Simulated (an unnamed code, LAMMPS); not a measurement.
# Amorphous polythiophene with methane (capped chains of 7 units) at 300 K (258 atoms) in motion

Wanted: a short trajectory of amorphous polythiophene with methane (capped chains of 7 units) at 300 K (258 atoms) with its pair distributions.

Calculated with the unnamed code; Kohn-Sham DFT, revPBE+D4, PAW (set soft_2), plane waves.

## Step 1: The starting structure

The cell holds 258 atoms: 126 C, 28 S and 104 H. Its edges and angles: a = 14.999 Å, b = 14.999 Å, c = 14.999 Å, α = 90.0°, β = 90.0°, γ = 90.0°. 4 polythiophene chains of 7 units with methyl end groups, 6 methane placed at random, at 1.24 g/cm³; overlaps pushed apart, then 20 ps at 800 K with MMFF94 bonds, angles, torsions, charges and radii (Halgren, J. Comput. Chem. 17, 490 (1996)) in harmonic and 12-6 forms. Snapshot after 30 ps at 300 K and fixed volume.

Limits known from the start: The network of contacts between molecules at the start is that of the classical potential that made the cell. The density was typed from a rule of thumb and may lie off the real one at this temperature. Only the Γ point is sampled, in a cell whose shortest periodic width is 15 Å.

## Step 2: How the cell was made

A classical potential supplies the starting structure, since it reaches far longer times than DFT.

This step: classical MD, MMFF94 bonds, angles, torsions, charges and radii (Halgren, J. Comput. Chem. 17, 490 (1996)) in harmonic and 12-6 forms; charges of ions scaled by 0.8 (LAMMPS 22 Jul 2025 - Update 4).

File in.lmp:

```
# amorphous polythiophene with methane
units real
atom_style full
boundary p p p
bond_style harmonic
angle_style harmonic
dihedral_style opls
improper_style harmonic
special_bonds lj 0 0 0.5 coul 0 0 0.75
read_data data.lmp
neigh_modify delay 0 every 1 check yes one 4000
comm_modify cutoff 12.0
timestep 0.5
thermo_style custom step time temp pe press density
thermo_modify norm yes
# push overlapping molecules apart
pair_style soft 2.6
pair_coeff * * 0.0
variable a equal ramp(1,60)
fix ad all adapt 1 pair soft a * * v_a
velocity all create 800 752839 mom yes dist gaussian
fix lim all nve/limit 0.03
fix lan all langevin 800 800 50 752840 zero yes
thermo 1000
run 3000 post no
unfix ad
pair_style lj/cut/coul/long 9.0
pair_modify mix arithmetic tail yes
pair_coeff 1 1 0.0678 3.3680   # C
pair_coeff 2 2 0.0678 3.5860   # C
pair_coeff 3 3 0.2681 3.7370   # S
pair_coeff 4 4 0.0216 2.5400   # H
kspace_style pppm 1.0e-4
thermo 100
# [... 16 lines left out ...]
compute msd all msd com yes
thermo 7500
fix md all nvt temp 300 300 100
run 30000 post no
print "== T300: mean square displacement over the hold $(c_msd[4]:%.2f) A^2"
unfix md
uncompute msd
write_dump all custom T300.dump id type xs ys zs modify sort id
```

On the command line:

```sh
> lmp -in in.lmp -log none -nocite
```

Numbers of over 12 decimals in the logs are rounded to 6 here.

What it wrote:

```text
LAMMPS (22 Jul 2025 - Update 4)
Reading data file ...
  orthogonal box = (0 0 0) to (14.9994 14.9994 14.9994)
  258 atoms
  orthogonal box = (0 0 0) to (14.9994 14.9994 14.9994)
  276 bonds
  448 angles
  544 dihedrals
  112 impropers
   Step          Time           Temp          PotEng         Press         Density
         0   0              800            0.79006447    -2621.8318      1.2379994
      1000   500            738.02203      2.6265111      4987.4784      1.2379994
      2000   1000           595.62736      2.3707336      5839.0992      1.2379994
      3000   1500           691.35704      2.306042       10968.006      1.2379994
Loop for 3000 steps with 258 atoms
PPPM initialization ...
  G vector (1/distance) = 0.23836787
  grid = 5 5 5
  estimated relative force accuracy = 3.2341114e-05
   Step          Time           Temp          PotEng         Press         Density
      3000   1500           691.35704      6.1923061      111988.56      1.2379994
      3100   1550           691.35704      0.20905359     12274.808      1.2379994
      3200   1600           691.35704      0.12461405     11521.52       1.2379994
      3300   1650           691.35704      0.087087004    10303.803      1.2379994
Loop for 300 steps with 258 atoms
[... 2 lines left out ...]
  Energy initial, next-to-last, final =
      6.19230609878998 0.0872605379494132 0.0870870044614911
  Force two-norm initial, final = 2200.5996 8.8121022
  Iterations, force evaluations = 300 595
   Step          Time           Temp          PotEng         Press         Density
         0   0              800            0.087087004    11431.209      1.2379994
      1000   500            664.58814      2.075919       10468.594      1.2379994
      2000   1000           667.15026      2.0149934      19548.228      1.2379994
Loop for 2000 steps with 258 atoms
   Step          Time           Temp          PotEng         Press         Density
      2000   1000           667.15026      2.0149934      19548.228      1.2379994
[... 5 lines left out ...]
Loop for 20000 steps with 258 atoms
   Step          Time           Temp          PotEng         Press         Density
[... 4 lines left out ...]
Loop for 20000 steps with 258 atoms
   Step          Time           Temp          PotEng         Press         Density
[... 2 lines left out ...]
     52500   51500          306.42597      0.73288455     656.72361      1.2379994
     60000   59000          289.85379      0.71298697     8138.6804      1.2379994
     67500   66500          327.53922      0.80226379     6890.9121      1.2379994
     72000   71000          296.47137      0.71964836     7691.0213      1.2379994
Loop for 30000 steps with 258 atoms
== T300: mean square displacement over the hold 21.54 A^2
```

The input also reads data.lmp (atoms, bonds and types; not printed here).

## Step 3: Single point at the start

The forces at the start show how far the geometry lies from a minimum of this functional.

File input.yaml:

```yaml
crystal:
  lattice:
    - [14.9994, 0.0, 0.0]
    - [0.0, 14.9994, 0.0]
    - [0.0, 0.0, 14.9994]
  atoms:
    - { symbol: C, position: [0.69854, 0.11688, 0.91629] }
    - { symbol: C, position: [0.713, 0.03133, 0.87498] }
    - { symbol: C, position: [0.66658, 0.00292, 0.80552] }
    - { symbol: C, position: [0.66556, 0.9086, 0.79835] }
    - { symbol: C, position: [0.72586, 0.86959, 0.86011] }
    - { symbol: S, position: [0.76106, 0.94985, 0.93438] }
    - { symbol: C, position: [0.75531, 0.7821, 0.87015] }
    - { symbol: C, position: [0.75842, 0.71292, 0.80531] }
    - { symbol: C, position: [0.79755, 0.63095, 0.84136] }
    - { symbol: C, position: [0.82911, 0.64332, 0.92734] }
    - { symbol: S, position: [0.7967, 0.74729, 0.96655] }
    - { symbol: C, position: [0.88821, 0.58641, 0.97461] }
    - { symbol: C, position: [0.90438, 0.49698, 0.95469] }
    - { symbol: C, position: [0.97883, 0.46022, 0.0069] }
    - { symbol: C, position: [0.01594, 0.51817, 0.06283] }
    - { symbol: S, position: [0.9536, 0.6198, 0.06052] }
    - { symbol: C, position: [0.09683, 0.50859, 0.11384] }
    - { symbol: C, position: [0.14019, 0.43244, 0.13781] }
    - { symbol: C, position: [0.21996, 0.45273, 0.19026] }
    - { symbol: C, position: [0.23174, 0.5453, 0.19384] }
    - { symbol: S, position: [0.146, 0.59893, 0.15345] }
    - { symbol: C, position: [0.29909, 0.59519, 0.23684] }
    - { symbol: C, position: [0.37832, 0.56873, 0.27114] }
    - { symbol: C, position: [0.42802, 0.64054, 0.3155] }
    - { symbol: C, position: [0.38901, 0.71878, 0.29597] }
    - { symbol: S, position: [0.29848, 0.70746, 0.23641] }
    - { symbol: C, position: [0.42172, 0.80573, 0.31421] }
    - { symbol: C, position: [0.37098, 0.87992, 0.32719] }
    - { symbol: C, position: [0.42239, 0.94954, 0.35235] }
    - { symbol: C, position: [0.51337, 0.93472, 0.36285] }
    - { symbol: S, position: [0.53449, 0.82594, 0.3366] }
    - { symbol: C, position: [0.57703, 0.99741, 0.38966] }
    [... 220 atom lines left out ...]
    - { symbol: H, position: [0.61872, 0.52327, 0.80838] }
    - { symbol: C, position: [0.4769, 0.24384, 0.59031] }
    - { symbol: H, position: [0.50796, 0.27332, 0.53373] }
    - { symbol: H, position: [0.41714, 0.20723, 0.56851] }
    - { symbol: H, position: [0.45735, 0.29063, 0.64195] }
    - { symbol: H, position: [0.5175, 0.19118, 0.62197] }
kpoints:
  mp_grid: { grid: [1, 1, 1] }
hamiltonian:
  xc: revpbe
  dispersion: d4
scf:
  occupations: { method: fixed }
output:
  forces: true
```

On the command line:

```sh
> dft run input.yaml --threads 4 --pin off --max-ram 8192MiB --backend cpu --events-out ev --progress --plain --runs-dir out
```

What it wrote:

```text
Engine: dft, aarch64-unknown-linux-gnu
Pseudopotentials: kind: paw
Pseudopotential: C, paw, valence charge 4, recommended cutoff 420 eV (normal), C.paw
Pseudopotential: S, paw, valence charge 6, recommended cutoff 420 eV (normal), S.paw
Pseudopotential: H, paw, valence charge 1, recommended cutoff 420 eV (normal), H.paw
[... 5 lines on functional and potentials left out ...]
Crystal: 258 atoms, lattice volume = 3374.595 Å³
Basis set: ecut = 420 eV, 65867 PW (Γ), exchange–correlation on 216×216×216 points (8 copies of the dense FFT grid, shifted against one another)
Bands: 646, of which v1, the nominal top of the filled ones, is band 388 counted from 1 (387 counted from 0)
Symmetry: 1 space group operations
Space group: P1 (ITA 1), of the structure as read, at distance tolerance 1.5e-4 Å
k-points: 1
[... 9 lines on functional and potentials left out ...]
Initial density: superposition of atomic densities (neutral atoms: chi_scale 0, normalization atom), corrected by the library's trained network
Initial wavefunctions: pseudopotential atomic-orbital guess
Functional: x = revpbe(κ = 1.245, μ = 0.219515), c = pbe(β = 0.066725)
SCF iter   1: F=—  HF=-58759.929727 eV  |F-HF|=—  |Δ(HF+E_count)|=         —  Δρ=6.83e-3  dr2=3.13e0  ethr=1.77e-3  ⟨swp⟩=5.0  Hψ=2056  notcnv=0  defer=255
preconditioner: auto → Resta (q_TF=auto, 2.135 Å⁻¹)  ε∞=2.5  [insulator: Δε(μ)=1.394 eV  Ē_g=14.362 eV  n_scr=514 (ndim 8)  ℏωp=17.8 eV  f_vac=0.206  ε∞_Penn≈2.5]
SCF iter   2: F=—  HF=-58759.252396 eV  |F-HF|=—  |Δ(HF+E_count)|=   6.77e-1  Δρ=3.37e-3  dr2=3.38e-1  ethr=4.03e-4  ⟨swp⟩=2.0  Hψ=736  notcnv=0  defer=256
SCF iter   3: F=—  HF=-58759.291608 eV  |F-HF|=—  |Δ(HF+E_count)|=   3.92e-2  Δρ=1.39e-3  dr2=7.68e-2  ethr=4.36e-5  ⟨swp⟩=2.0  Hψ=626  notcnv=0  defer=120
automatic band count: iteration 3 solves 510 bands in place of 646: the levels show a gap, and the empty bands left out lie too high to hold charge; the band table lists the bands solved (type scf.n_extra_bands for more)
SCF iter   4: F=—  HF=-58759.317515 eV  |F-HF|=—  |Δ(HF+E_count)|=   2.59e-2  Δρ=5.14e-4  dr2=1.79e-2  ethr=9.90e-6  ⟨swp⟩=3.0  Hψ=693  notcnv=0  defer=120
SCF iter   5: F=—  HF=-58759.317299 eV  |F-HF|=—  |Δ(HF+E_count)|=   2.15e-4  Δρ=1.93e-4  dr2=1.81e-3  ethr=2.30e-6  ⟨swp⟩=2.0  Hψ=758  notcnv=0  defer=120
SCF iter   6: F=—  HF=-58759.317937 eV  |F-HF|=—  |Δ(HF+E_count)|=   6.38e-4  Δρ=7.69e-5  dr2=2.99e-4  ethr=2.34e-7  ⟨swp⟩=2.0  Hψ=689  notcnv=0  defer=120
SCF iter   7: F=—  HF=-58759.317905 eV  |F-HF|=—  |Δ(HF+E_count)|=   3.18e-5  Δρ=2.82e-5  dr2=4.20e-5  ethr=3.85e-8  ⟨swp⟩=2.0  Hψ=766  notcnv=0  defer=114
SCF iter   8: F=—  HF=-58759.321755 eV  |F-HF|=—  |Δ(HF+E_count)|=   3.85e-3  Δρ=9.11e-6  dr2=4.00e-6  ethr=5.41e-9  ⟨swp⟩=2.0  Hψ=818  notcnv=0  defer=114
SCF iter   9: F=—  HF=-58759.321756 eV  |F-HF|=—  |Δ(HF+E_count)|=   1.05e-6  Δρ=3.95e-6  dr2=8.07e-7  ethr=5.15e-10  ⟨swp⟩=2.0  Hψ=768  notcnv=0  defer=114
SCF iter  10: F=—  HF=-58759.321756 eV  |F-HF|=—  |Δ(HF+E_count)|=   3.34e-7  Δρ=1.51e-6  dr2=1.46e-7  ethr=1.04e-10  ⟨swp⟩=2.0  Hψ=755  notcnv=0  defer=114
SCF iter  11: F=-58759.321756 eV  HF=-58759.321756 eV  |F-HF|=3.14e-9  |Δ(HF+E_count)|=   4.46e-8  Δρ=5.80e-7  dr2=2.15e-8  ethr=1.29e-11  ⟨swp⟩=4.0  Hψ=1513  notcnv=0
SCF 1 converged in 11 iterations: F = -58759.321756 eV  dr2 = 2.15e-8
  greatest PAW one-centre occupation: 0.876 electrons in one spin orbital (limit 2), on the S atom at site 20 (counted from 0), in its partial waves of l = 0
SCF converged after 11 iterations
Free energy (F): -58759.321756 eV
Harris-Foulkes:  -58759.321756 eV  (|F-HF|=3.14e-9)
Internal energy: -58759.321756 eV  (E = F + TS)
E sigma→0 (E₀):  -58759.321756 eV
Fermi energy:    1.807009 eV
--- Per-component energies (eV) ---
  E_band       = -4922.543854
  E_kinetic    = 15959.956456
  E_local      = -50880.411450  (includes V_loc(G=0)·N_el)
  E_nonlocal   = 4370.524793
  E_hartree    = 18909.962659
  E_xc         = -9746.245320
  E_vxc        = -11163.102593  (∫ρ·V_xc dr)
  E_paw        = -29559.913228  (= ΣΔE_a)
  E_vpaw       = -1029.291319  (= ΣTr[D̂ρ^β])
  E_aug_tail   = -0.143847  (compensation charges beyond the density's cutoff)
  E_ewald      = -7763.161940
  E_disp       = -47.649371  (pairwise vdW)
  E_core_change = -2.240510  (= ΣΔE_core)
  E_smearing   = -0.000000  (= −TS)
  E_closure    = -0.000000  (closes the sum)
  Σ components = -58759.321756   (vs F -58759.321756, Δ=0.00e0)
--- Forces (eV/Å), atoms counted from 1 ---
  atom   1  C     -1.39185245     0.35825218     1.68526610
  atom   2  C      0.18250808     0.67290500     1.47912930
  atom   3  C     -1.11750592    -2.47887388    -2.16077542
  atom   4  C      1.57435574    -0.69288215     0.59843438
  atom   5  C     -1.65297117     1.43919523    -0.56585527
  atom   6  S      1.03934446    -0.63465044     0.44146373
  atom   7  C     -0.37086801    -1.87576034    -2.74969332
  atom   8  C      0.33357230    -1.22700268     0.65298336
  atom   9  C     -1.05214035     3.17426603     0.21324883
  atom  10  C     -0.45089733     0.27769200    -0.13878030
  atom  11  S      1.27169275    -0.58982601     2.10872239
  atom  12  C     -0.21930316    -1.53768046    -0.25202559
  atom  13  C      1.11191377    -0.46442124     0.94850309
  atom  14  C     -3.48752367     1.38323031    -2.33101637
[...]
atom 257  H     -0.02112082     0.37815007     0.05685347
  atom 258  H      0.21518866     0.35066762    -0.21542429
  max |Σ_I F_I| component: 2.92e-5 eV/Å
```

Elapsed: 56 s, on 4 threads of Arm Neoverse V2, shared host; peak memory 4.5 GiB.

Reading the cycles: dr2 is the Hartree energy of the density residual (eV), the measure of convergence; HF is the Harris–Foulkes estimate of the energy, which meets the free energy F at convergence.

The run gave:

```
free energy            : -58759.3218 eV
free energy per atom   : -227.7493 eV/atom
SCF cycles             : 11
r.m.s. force component : 0.995 eV/Å
longest force          : 4.647 eV/Å
Fermi energy           : 1.807 eV
```

The r.m.s. force component of 0.99 eV/Å sets the starting point.

Neighbours are counted within 1.85 Å (C-C), 1.34 Å (C-H), 2.17 Å (C-S).

Length of the force by element and coordination:

```tsv
element	coordination	atoms	mean length of the force (eV/Å)	spread	least	most
C	all	126	1.86	0.921	0.325	4.65
C	3	112	1.87	0.954	0.325	4.65
C	4	14	1.77	0.581	0.788	2.71
H	all	104	0.920	0.558	0.0978	2.93
S	all	28	1.68	0.929	0.194	4.15
```

(Continued in part 2 of 3.)

[Logs are printed without paths, hosts, clocks, repeated set-up lines and the standing remarks that a program may print on its own settings, such as how far it seeks lower states.]

[Hosts, paths, dates, database ids (printed as entryN), source tags and the programs' standing remarks are cut or masked in the printed files.]

[The MMFF94 radii named for the starting cell were scaled by 0.96; in molecules described by MMFF94, hydrogen bound to N, O or S took a small fixed 12-6 site in their place.]
